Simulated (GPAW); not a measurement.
**Core-hole calculation of the S K edge in KTiS2 (R-3m)**

Aim: the near-edge shape at the S K edge of KTiS2 (R-3m), and what the core hole does to it.

Method: X-ray absorption from dipole matrix elements to empty bands, plane-wave PAW LDA, in GPAW 26.7.0.

### Step 1. Starting point

The structure is trigonal, space group R-3m (No. 166). Conventional cell: a = 3.663 Å, b = 3.663 Å, c = 21.891 Å, α = 90.00°, β = 90.00°, γ = 120.00°. Ti has 6 S at 2.52 Å nearest. K has 6 S at 3.10 Å nearest. Nearest to S lie 3 Ti at 2.52 Å and 3 K at 3.10 Å. Farther neighbours and most contacts between anions are not listed.

### Step 2. The field without a hole

A plain self-consistent run shows whether there is a gap, which decides the set-up of the core-hole run.

scf.py reads:

```python
import numpy as np
from ase import Atoms
from ase.parallel import parprint, paropen
from gpaw import GPAW, PW, FermiDirac, Mixer, MixerDif, setup_paths
from gpaw.test import gen
setup_paths.insert(0, '.')
gen('S', name='nch1s', xcname='LDA', corehole=(1, 0, 0), write_xml=True)
from gpaw.mpi import world
world.barrier()

atoms = Atoms('TiKS2',
    cell=[[1.83127795, 1.05728882, 7.29687015],
     [-1.83127795, 1.05728882, 7.29687015],
     [0, -2.11457764, 7.29687015]],
    scaled_positions=[[0, 0, 0],
     [0.5, 0.5, 0.5],
     [0.270526, 0.270526, 0.270526],
     [0.729474, 0.729474, 0.729474]],
    pbc=True)
atoms.calc = calc = GPAW(legacy_gpaw=True, mode=PW(430), xc='LDA', setups={2: 'nch1s'},
    kpts={'size': (8, 8, 8), 'gamma': True}, occupations=FermiDirac(0.05),
    charge=0, mixer=Mixer(0.1, 5, 50), maxiter=150,
    convergence={'density': 0.0001}, txt='scf.txt')
energy = atoms.get_potential_energy() + calc.get_reference_energy()
ef = calc.get_fermi_level()
out = dict(energy=energy, fermi=ef, forces=atoms.get_forces().tolist())
parprint(f'all-electron energy {energy:.4f} eV, Fermi level {ef:.4f} eV')
ev = np.array([[calc.get_eigenvalues(k, s) for k in range(len(calc.get_ibz_k_points()))] for s in range(calc.get_number_of_spins())])
out['homo'], out['lumo'], out['counts'] = ev[ev < ef].max(), ev[ev > ef].min(), sorted(set((ev < ef).sum((0, 2)).tolist()))
out['filled'] = (ev[:, 0] < ef).sum(1).tolist()
import json
with paropen('out.json', 'w') as f:
    json.dump(out, f)
```

The run is started by

```sh
$ OMP_NUM_THREADS=1 mpirun -n 4 gpaw python scf.py
```

Numbers of over 12 decimals in the logs are rounded to 6 here.

Output:

```text
Input parameters:
  convergence: {density: 0.0001}
  kpts: {gamma: True,
         size: (8, 8, 8)}
  maxiter: 150
  mixer: {backend: pulay,
          beta: 0.1,
          method: separate,
          nmaxold: 5,
          weight: 50}
  mode: {ecut: 430.0,
         name: pw}
  occupations: {fixmagmom: False,
                name: fermi-dirac,
                width: 0.05}
  setups: {2: nch1s}

Initialize ...

[... PAW data sets ...]

Reference energy: -61163.786932  # eV

Spin-paired calculation

[... convergence settings ...]
Symmetries present (total): 2
  [... symmetry matrices ...]

512 k-points: 8 x 8 x 8 Monkhorst-Pack grid + [1/16,1/16,1/16]
150 k-points in the irreducible part of the Brillouin zone
       k-points in crystal coordinates                weights
   0:     0.00000000    0.00000000    0.00000000          1/512
   1:     0.00000000    0.00000000    0.12500000          2/512
   2:     0.00000000    0.00000000    0.25000000          2/512
   3:     0.00000000    0.00000000    0.37500000          2/512
   4:     0.00000000    0.00000000    0.50000000          1/512
   5:     0.12500000   -0.12500000    0.00000000          2/512
   6:     0.12500000   -0.12500000    0.12500000          4/512
   7:     0.12500000   -0.12500000    0.25000000          4/512
   8:     0.12500000   -0.12500000    0.37500000          4/512
   9:     0.12500000   -0.12500000    0.50000000          2/512
          ...
 149:     0.50000000    0.50000000    0.50000000          1/512

Wave functions: Plane wave expansion
  Cutoff energy: 430.000 eV
  Number of coefficients (min, max): 1701, 1734
  Pulay-stress correction: 0.000000 eV/Ang^3 (de/decut=0.000000)
  Using FFTW library
  Wavefunction extrapolation:
    Improved wavefunction reuse through dual PAW basis

Occupation numbers: Fermi-Dirac:
  width: 0.0500  # eV

Eigensolver
   Davidson(niter=2)

Densities:
  Coarse grid: 40*40*40 grid
  Fine grid: 80*80*80 grid
  Total Charge: 0.000000

Density mixing:
  Method: separate
  Backend: pulay
  Linear mixing parameter: 0.1
  old densities: 5
  Width of damping distribution: 1.1
  Damping of long wavelength oscillations: 50

[... Hamiltonian set-up ...]
Number of atoms: 4
Number of atomic orbitals: 26
Number of bands in calculation: 24
Number of valence electrons: 33
Bands to converge: occupied

... initialized

Initializing position-dependent things.

Density initialized from atomic densities
Creating initial wave functions:
  24 bands from LCAO basis set

       S

       K

       S

       Ti

Atomic positions and initial magnetic moments

Positions:
   0 Ti     0.000000    0.000000    0.000000    ( 0.0000,  0.0000,  0.0000)
   1 K      0.000000    0.000000   10.945305    ( 0.0000,  0.0000,  0.0000)
   2 S      0.000000    0.000000    5.921979    ( 0.0000,  0.0000,  0.0000)
   3 S     -0.000000   -0.000000   15.968631    ( 0.0000,  0.0000,  0.0000)

Unit cell:
           periodic     x           y           z      points  spacing
  1. axis:    yes    1.831278    1.057289    7.296870    40     0.0785
  2. axis:    yes   -1.831278    1.057289    7.296870    40     0.0785
  3. axis:    yes    0.000000   -2.114578    7.296870    40     0.0785

  Lengths:   7.597088   7.597088   7.597088
  Angles:   27.897038  27.897038  27.897038

Effective grid spacing dv^(1/3) = 0.1098

iter:   1   -24.557098
iter:   2   -24.210023   -1.06  -1.22
iter:   3   -23.864259   -1.55  -1.32
iter:   4   -23.855819   -2.56  -1.53
iter:   5   -23.815609   -2.23  -1.55
iter:   6   -23.811721   -2.91  -1.79
iter:   7   -23.811487c  -3.74  -2.58
iter:   8   -23.810749c  -3.85  -2.65
iter:   9   -23.810559c  -4.77  -3.07
iter:  10   -23.810556c  -5.76  -3.44
iter:  11   -23.810557c  -5.60  -3.51
iter:  12   -23.810548c  -6.14  -3.93
iter:  13   -23.810548c  -7.47c -4.14c

Converged after 13 iterations.

Dipole moment: (-0.000000, -0.000000, -0.000000) |e|*Ang

Energy contributions relative to reference atoms: (reference = -61163.786932)

Kinetic:        +10.463576
Potential:      -11.515942
External:        +0.000000
XC:             -22.152823
Entropy (-ST):   -0.030830
Local:           -0.589944
SIC:             +0.000000
--------------------------
Free energy:    -23.825963
Extrapolated:   -23.810548

Showing only first 2 kpts
 Kpt  Band  Eigenvalues  Occupancy
  0    14      4.76000    2.00000
  0    15      4.76000    2.00000
  0    16      6.11613    1.31751
  0    17      6.11613    1.31747

  1    14      4.17093    2.00000
  1    15      4.39018    2.00000
  1    16      6.16865    0.80614
  1    17      6.44707    0.00514

Fermi level: 6.14901

No gap
No difference between direct/indirect transitions

Forces in eV/Ang:
  0 Ti    0.00000    0.00000    0.00000
  1 K     0.00000   -0.00000   -0.00000
  2 S     0.00000   -0.00000    0.17609
  3 S     0.00000    0.00000   -0.17609
Scalar-relativistic atomic LDA calculation for S (Sulfur, Z=16)
Core hole in 1s state (1s occupation: 2.0)
450 radial gridpoints.
|------------------------------------------------|
|------------------------------------------------|
[... the atom generator's iteration count ...]

Energy contributions:
-------------------------
Kinetic:     +398.923399
XC:           -24.210329
Potential:   -772.509196
-------------------------
Total:       -397.796126

state      eigenvalue         ekin         rmax
-----------------------------------------------
1s^2.0 :   -88.078630   121.519046        0.063
2s^2.0 :    -7.745453    18.438857        0.389
2p^6.0 :    -5.751715    17.606302        0.325
3s^2.0 :    -0.634959     2.788351        1.406
3p^4.0 :    -0.261139     1.948270        1.598
-----------------------------------------------
(units: Bohr and Hartree)

Generating PAW setup
Kinetic energy of the core from tauc = 386.637961
Cutoffs:
rc(s)=1.840
rc(p)=1.850
rc(d)=1.700
rc(vbar)=1.720
rc(comp)=1.430
rc(nct)=1.850

Kinetic energy of the core states: 385.553617
Charge: 0.0
Core electrons: 10.0
Valence electrons: 6.0
Pseudo-core charge: 0.059824
Shape function alpha=4.890
Pseudo-electron charge 6.430847
state    eigenvalue         norm
--------------------------------
3s(2) :    -0.634959     1.191395
*s    :     0.365041
3p(4) :    -0.261139     0.997058
*p    :     0.738861
*d    :     0.000000
--------------------------------

Diagonalizing with gridspacing h=0.050

state   all-electron     PAW
-------------------------------
3s:      -0.634959    -0.635587
3p:      -0.261139    -0.261554
*d:                    0.043150
*f:                    0.074695
-------------------------------
all-electron energy -61187.5975 eV, Fermi level 6.1490 eV
```

Run time: 2.9 min. Hardware: 4 MPI ranks of Arm Neoverse N1, shared host; peak memory 0.29 GiB; 12 min of CPU time.

The mesh shows no gap, so the system is treated as a metal and the core electron is put at the Fermi level (neutral cell).

### Step 3. Spectrum without a core hole, S atom 3

Without a hole the spectrum is the empty density of states of the right symmetry on the absorber, weighted by matrix elements. It needs only the small cell and serves as the baseline. The data set with a hole of occupation 0 only carries the core orbital.

The absorber has 3 Ti at 2.52 Å and 3 K at 3.10 Å (distorted octahedral, site symmetry 3m).

xas.py reads:

```python
import numpy as np
from ase import Atoms
from ase.parallel import parprint, paropen
from gpaw import GPAW, PW, FermiDirac, Mixer, MixerDif, setup_paths
from gpaw.test import gen
setup_paths.insert(0, '.')
gen('S', name='nch1s', xcname='LDA', corehole=(1, 0, 0), write_xml=True)
from gpaw.mpi import world
world.barrier()

atoms = Atoms('TiKS2',
    cell=[[1.83127795, 1.05728882, 7.29687015],
     [-1.83127795, 1.05728882, 7.29687015],
     [0, -2.11457764, 7.29687015]],
    scaled_positions=[[0, 0, 0],
     [0.5, 0.5, 0.5],
     [0.270526, 0.270526, 0.270526],
     [0.729474, 0.729474, 0.729474]],
    pbc=True)
atoms.calc = calc = GPAW(legacy_gpaw=True, mode=PW(430), xc='LDA', setups={2: 'nch1s'},
    kpts={'size': (11, 11, 11), 'gamma': True}, occupations=FermiDirac(0.1),
    charge=0, mixer=Mixer(0.1, 5, 50), maxiter=150,
    convergence={'density': 0.0001}, txt='scf.txt')
energy = atoms.get_potential_energy() + calc.get_reference_energy()
ef = calc.get_fermi_level()
out = dict(energy=energy, fermi=ef, forces=atoms.get_forces().tolist())
parprint(f'all-electron energy {energy:.4f} eV, Fermi level {ef:.4f} eV')
ev = np.array([[calc.get_eigenvalues(k, s) for k in range(len(calc.get_ibz_k_points()))] for s in range(calc.get_number_of_spins())])
out['homo'], out['lumo'], out['counts'] = ev[ev < ef].max(), ev[ev > ef].min(), sorted(set((ev < ef).sum((0, 2)).tolist()))
out['filled'] = (ev[:, 0] < ef).sum(1).tolist()

from ase.units import Ha
from gpaw.xas import dipole_matrix_elements
nb = int(calc.get_number_of_electrons() / 2) + 59
top, nb = nb, nb + 8 + nb // 12
nscf = calc.fixed_density(kpts={'size': (7, 7, 7), 'gamma': True}, nbands=nb,
    convergence={'bands': top, 'eigenstates': 1e-5}, maxiter=60, txt='nscf.txt')
cell = atoms.cell.array
ops = [cell.T @ U.T @ np.linalg.inv(cell.T) for U in nscf.wfs.kd.symmetry.op_scc]
E = np.arange(-25, 34, 0.1)
fwhm = np.interp(E, [4, 25], [0.9, 3.5])
Y, X, zero, highest = 0, 0, 1e9, 1e9
for spin in range(nscf.get_number_of_spins()):
    wfs = nscf.wfs
    A = dipole_matrix_elements(wfs.setups[2])
    eps = np.zeros((wfs.kd.nibzkpts, nb))
    d = np.zeros((3, A.shape[1], wfs.kd.nibzkpts, nb), complex)
    for kpt in wfs.kpt_u:
        if kpt.s == spin and 2 in kpt.P_ani:
            eps[kpt.k] = kpt.eps_n * Ha
            d[:, :, kpt.k] = (kpt.weight * wfs.nspins / 2) ** 0.5 * np.inner(A, kpt.P_ani[2])
    world.sum(eps)
    world.sum(d)
    T = np.einsum('amkn,bmkn->abkn', d, d.conj()).real
    T = sum(np.einsum('ai,ijkn,bj->abkn', R, T, R) for R in ops) / len(ops)
    empty = eps > ef
    zero, highest = min(zero, eps[empty].min()), min(highest, eps[:, top - 1].min())
    lines = [(eps, T, empty)] if spin == 0 else lines + [(eps, T, empty)]
for eps, T, empty in lines:
    f = np.einsum('aakn->akn', T).reshape(3, -1)
    x = eps.ravel() - zero
    w = np.interp(x, E, fwhm) / 2.35482
    g = np.exp(-0.5 * ((E[:, None] - x) / w) ** 2) / (w * (2 * np.pi) ** 0.5)
    Y = Y + (f * empty.ravel()) @ g.T
    X = X + (f * ~empty.ravel()) @ g.T
out.update(E=E.round(2).tolist(), xas=Y.tolist(), xes=X.tolist(), zero=zero, valid=highest - zero, nk=len(eps), nb=nb)
for i in range(0, len(E), 10):
    parprint(f'{E[i]:7.2f}', *(f'{v:10.3e}' for v in Y[:, i]))
import json
with paropen('out.json', 'w') as f:
    json.dump(out, f)
```

The run is started by

```sh
$ OMP_NUM_THREADS=1 mpirun -n 4 gpaw python xas.py
```

Output:

```text
Input parameters:
  convergence: {density: 0.0001}
  kpts: {gamma: True,
         size: (11, 11, 11)}
  maxiter: 150
  mixer: {backend: pulay,
          beta: 0.1,
          method: separate,
          nmaxold: 5,
          weight: 50}
  mode: {ecut: 430.0,
         name: pw}
  occupations: {fixmagmom: False,
                name: fermi-dirac,
                width: 0.1}
  setups: {2: nch1s}

Initialize ...

[...]
*p    :     0.738861
*d    :     0.000000
--------------------------------

Diagonalizing with gridspacing h=0.050

state   all-electron     PAW
-------------------------------
3s:      -0.634959    -0.635587
3p:      -0.261139    -0.261554
*d:                    0.043150
*f:                    0.074695
-------------------------------
all-electron energy -61187.6048 eV, Fermi level 6.1528 eV
[...]
32.00  3.601e-06  3.601e-06  2.959e-06
  33.00  3.810e-06  3.810e-06  3.063e-06
[key lines of the parts left out:]
Converged after 13 iterations.
Dipole moment: (-0.000000, -0.000000, -0.000000) |e|*Ang
Free energy:    -23.866604
Fermi level: 6.15283
```

Wall time 12 min (4 MPI ranks); peak memory 0.55 GiB.

The S K spectrum, S atom 3, no core hole (energy from the lowest empty level; intensity scaled to a mean of 1 over the first 20 eV; polarised curves are means over the symmetry-equivalent atoms):

| E (eV) | isotropic | ε ⊥ c | ε ∥ c |
| --- | --- | --- | --- |
| -2.0 | 0.00 | 0.00 | 0.00 |
| -1.5 | 0.00 | 0.00 | 0.00 |
| -1.0 | 0.00 | 0.00 | 0.01 |
| -0.5 | 0.09 | 0.08 | 0.11 |
| 0.0 | 0.46 | 0.47 | 0.46 |
| 0.5 | 0.92 | 0.99 | 0.76 |
| 1.0 | 0.78 | 0.84 | 0.66 |
| 1.5 | 0.75 | 0.90 | 0.44 |
| 2.0 | 1.68 | 2.02 | 1.01 |
| 2.5 | 1.58 | 1.68 | 1.40 |
| 3.0 | 0.75 | 0.54 | 1.18 |
| 3.5 | 0.53 | 0.32 | 0.95 |
| 4.0 | 0.47 | 0.40 | 0.59 |
| 4.5 | 0.47 | 0.45 | 0.51 |
| 5.0 | 0.50 | 0.51 | 0.49 |
| 5.5 | 0.73 | 0.74 | 0.70 |
| 6.0 | 0.95 | 0.94 | 0.97 |
| 6.5 | 1.13 | 1.16 | 1.07 |
| 7.0 | 1.29 | 1.40 | 1.06 |
| 7.5 | 1.40 | 1.51 | 1.17 |
| 8.0 | 1.59 | 1.60 | 1.56 |
| 8.5 | 1.83 | 1.73 | 2.02 |
| 9.0 | 1.97 | 1.80 | 2.30 |
| 9.5 | 1.90 | 1.72 | 2.25 |
| 10.0 | 1.66 | 1.55 | 1.87 |
| 10.5 | 1.35 | 1.34 | 1.35 |
| 11.0 | 1.07 | 1.14 | 0.94 |
| 11.5 | 0.90 | 0.98 | 0.73 |
| 12.0 | 0.81 | 0.88 | 0.67 |
| 12.5 | 0.78 | 0.84 | 0.67 |
| 13.0 | 0.76 | 0.80 | 0.67 |
| 13.5 | 0.72 | 0.74 | 0.68 |
| 14.0 | 0.66 | 0.66 | 0.67 |
| 14.5 | 0.61 | 0.60 | 0.65 |
| 15.0 | 0.60 | 0.59 | 0.63 |
| 15.5 | 0.63 | 0.63 | 0.62 |
| 16.0 | 0.68 | 0.71 | 0.62 |
| 16.5 | 0.76 | 0.81 | 0.65 |
| 17.0 | 0.84 | 0.90 | 0.71 |
| 17.5 | 0.91 | 0.98 | 0.79 |
| 18.0 | 0.98 | 1.02 | 0.88 |
| 18.5 | 1.03 | 1.06 | 0.97 |
| 19.0 | 1.07 | 1.08 | 1.05 |
| 19.5 | 1.10 | 1.09 | 1.12 |
| 20.0 | 1.10 | 1.06 | 1.16 |
| 20.5 | 1.06 | 1.00 | 1.18 |
| 21.0 | 1.01 | 0.93 | 1.18 |
| 21.5 | 0.95 | 0.85 | 1.15 |
| 22.0 | 0.90 | 0.80 | 1.11 |
| 22.5 | 0.86 | 0.77 | 1.05 |
| 23.0 | 0.83 | 0.76 | 0.99 |
| 23.5 | 0.81 | 0.76 | 0.92 |
| 24.0 | 0.80 | 0.77 | 0.85 |
| 24.5 | 0.79 | 0.79 | 0.80 |
| 25.0 | 0.79 | 0.80 | 0.77 |
| 25.5 | 0.78 | 0.80 | 0.75 |
| 26.0 | 0.78 | 0.79 | 0.75 |
| 26.5 | 0.77 | 0.78 | 0.76 |
| 27.0 | 0.76 | 0.75 | 0.77 |
| 27.5 | 0.75 | 0.74 | 0.79 |
| 28.0 | 0.76 | 0.73 | 0.81 |
| 28.5 | 0.77 | 0.74 | 0.83 |
| 29.0 | 0.80 | 0.78 | 0.85 |
| 29.5 | 0.84 | 0.83 | 0.87 |
| 30.0 | 0.89 | 0.90 | 0.88 |
| 30.5 | 0.95 | 0.97 | 0.89 |
| 31.0 | 1.00 | 1.04 | 0.91 |
| 31.5 | 1.05 | 1.11 | 0.93 |

Main maxima below 24 eV (height): 0.7 eV (0.95), 2.2 eV (1.86), 9.1 eV (1.97) and 19.7 eV (1.10). A K edge sees empty p states; the first features are S p mixed into the empty d states of the Ti neighbours, and the broad ones above probably into the cations' higher empty bands.

The same matrix elements for filled bands give the S K emission of S atom 3 (ground-state approximation; energy from the lowest empty level, largest value 1):

| E (eV) | emission |
| --- | --- |
| -24.00 | 0.00 |
| -23.25 | 0.00 |
| -22.50 | 0.00 |
| -21.75 | 0.00 |
| -21.00 | 0.00 |
| -20.25 | 0.00 |
| -19.50 | 0.00 |
| -18.75 | 0.00 |
| -18.00 | 0.00 |
| -17.25 | 0.00 |
| -16.50 | 0.00 |
| -15.75 | 0.00 |
| -15.00 | 0.00 |
| -14.25 | 0.00 |
| -13.50 | 0.00 |
| -12.75 | 0.00 |
| -12.00 | 0.00 |
| -11.25 | 0.00 |
| -10.50 | 0.00 |
| -9.75 | 0.00 |
| -9.00 | 0.00 |
| -8.25 | 0.00 |
| -7.50 | 0.00 |
| -6.75 | 0.00 |
| -6.00 | 0.05 |
| -5.25 | 0.38 |
| -4.50 | 0.56 |
| -3.75 | 0.83 |
| -3.00 | 0.89 |
| -2.25 | 0.54 |
| -1.50 | 0.12 |
| -0.75 | 0.02 |
| 0.00 | 0.02 |
| 0.75 | 0.00 |
| 1.50 | 0.00 |
| 2.25 | 0.00 |
| 3.00 | 0.00 |

Emission maxima: -3.4 eV (1.00).

### Step 4. Reference energy of the supercell

The photon energy needs a difference of total energies, so the cell and mesh of the coming hole run are first run without a hole.

scf.py: that of step 2 with these lines changed.

```diff
@@ -10,13 +10,25 @@
 
-atoms = Atoms('TiKS2',
-    cell=[[1.83127795, 1.05728882, 7.29687015],
-     [-1.83127795, 1.05728882, 7.29687015],
-     [0, -2.11457764, 7.29687015]],
+atoms = Atoms('Ti4K4S8',
+    cell=[[-3.6625559, 6.34373291, 0],
+     [3.6625559, 6.34373291, 0],
+     [3.6625559, 2.11457764, -7.29687015]],
     scaled_positions=[[0, 0, 0],
+     [0.5, 0, 0],
+     [0, 0.5, 0],
+     [0.5, 0.5, 0],
+     [0.5, 0, 0.5],
+     [0, 0, 0.5],
      [0.5, 0.5, 0.5],
-     [0.270526, 0.270526, 0.270526],
-     [0.729474, 0.729474, 0.729474]],
+     [0, 0.5, 0.5],
+     [0.729474, 0.541052, 0.188422],
+     [0.229474, 0.541052, 0.188422],
+     [0.729474, 0.041052, 0.188422],
+     [0.229474, 0.041052, 0.188422],
+     [0.270526, 0.458948, 0.811578],
+     [0.770526, 0.458948, 0.811578],
+     [0.270526, 0.958948, 0.811578],
+     [0.770526, 0.958948, 0.811578]],
     pbc=True)
-atoms.calc = calc = GPAW(legacy_gpaw=True, mode=PW(430), xc='LDA', setups={2: 'nch1s'},
-    kpts={'size': (8, 8, 8), 'gamma': True}, occupations=FermiDirac(0.05),
+atoms.calc = calc = GPAW(legacy_gpaw=True, mode=PW(430), xc='LDA', setups={8: 'nch1s'},
+    kpts={'size': (3, 3, 3), 'gamma': True}, occupations=FermiDirac(0.1),
     charge=0, mixer=Mixer(0.1, 5, 50), maxiter=150,
```

The run is started by

```sh
$ OMP_NUM_THREADS=1 mpirun -n 4 gpaw python scf.py
```

Output:

```text
Input parameters:
  convergence: {density: 0.0001}
  kpts: {gamma: True,
         size: (3, 3, 3)}
  maxiter: 150
  mixer: {backend: pulay,
          beta: 0.1,
          method: separate,
          nmaxold: 5,
          weight: 50}
  mode: {ecut: 430.0,
         name: pw}
  occupations: {fixmagmom: False,
                name: fermi-dirac,
                width: 0.1}
  setups: {8: nch1s}

Initialize ...

[...]
<dir> UserWarning: Initial realspace grid (36,36,42) inconsistent with symmetries.
  warnings.warn(
<dir> UserWarning: Initial realspace grid (36,36,42) inconsistent with symmetries.
  warnings.warn(
<dir> UserWarning: Using symmetrized grid: (42,42,42).

  warnings.warn('Using symmetrized grid: ({},{},{}).\n'.format(*N_c))
<dir> UserWarning: Using symmetrized grid: (42,42,42).

  warnings.warn('Using symmetrized grid: ({},{},{}).\n'.format(*N_c))
all-electron energy -244750.4350 eV, Fermi level 6.1692 eV
[key lines of the parts left out:]
Converged after 15 iterations.
Dipole moment: (-0.000000, 0.000000, 0.000000) |e|*Ang
Free energy:    -95.483692
Fermi level: 6.16921
```

It took 1.8 min on 4 MPI ranks; peak memory 0.31 GiB.

Reference energy: -244750.435 eV with the cores included.

[end of part 1 of 3]

[Banner, clock and machine lines of the logs are left out without a mark of their own.]

[Logs are printed without paths, hosts, clocks, repeated set-up lines and the standing remarks that a program may print on its own settings, such as how far it seeks lower states.]

[Hosts, paths, dates, database ids (printed as entryN), source tags and the programs' standing remarks are cut or masked in the printed files.]

[Lists of maxima count a maximum above −3 eV only where it reaches 4 % of the highest in the window and stands out from its surroundings by 2 % of it (1.5 % where it reaches 55 %); shoulders and weaker maxima are passed over, and of the rest the first, up to two pre-edge ones and the few strongest are named.]
